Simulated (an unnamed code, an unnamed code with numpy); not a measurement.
```xyz
2
Lattice="0.000 2.834 2.834 2.834 0.000 2.834 2.834 2.834 0.000" Properties=species:S:1:pos:R:3 pbc="T T T" subject="Carriers in ZnSe (Stilleite)" method="DFT LDA, scalar-relativistic, plane waves, PAW" program="unnamed code and the unnamed code with numpy post-processing" settings_of_one_run="cutoff 420 eV, 8×8×8 k-mesh, Gaussian occupations, smearing width 0.01 eV, PAW set soft 2" cost="4 runs, 4 s in all on 8 threads of Arm Neoverse V2, shared host (the runs of this entry)" notes="The valence top is 3-fold degenerate, so holes have several branches whose masses depend on direction. Spin–orbit coupling, left out here, would split a branch off, which lowers the hole density of states and the p-type Seebeck coefficient. Semilocal functionals usually give gaps that are too small, and light masses that are too light along with them. Spin–orbit coupling is left out, which can shift and split bands of the heavier elements. The cell is held at the given size, where this functional leaves a pressure of -3.4 GPa; gaps, masses and elastic constants belong to that cell." gap="1.032 eV, direct" valence_band_maximum="Γ" conduction_band_minimum="Γ" electron_masses_m="0.0785, 0.0785, 0.0785" hole_masses_along_100_from_the_top_branch_down_m="0.592, 0.592, 0.0818" hole_masses_along_111_from_the_top_branch_down_m="1.3, 1.3, 0.0712" seebeck_coefficient_at_300_k_p_type_1e19_cm_minus3_x_y_z="394, 394, 394 µV/K"
Zn    0.000    0.000    0.000
Se    4.251    4.251    4.251
```

[Launcher and loader lines and one remark on files are left out of these logs.]

[Logs are printed without paths, hosts, clocks, repeated set-up lines and the standing remarks that a program may print on its own settings, such as how far it seeks lower states.]

[Hosts, paths, dates, database ids (printed as entryN), source tags and the programs' standing remarks are cut or masked in the printed files.]
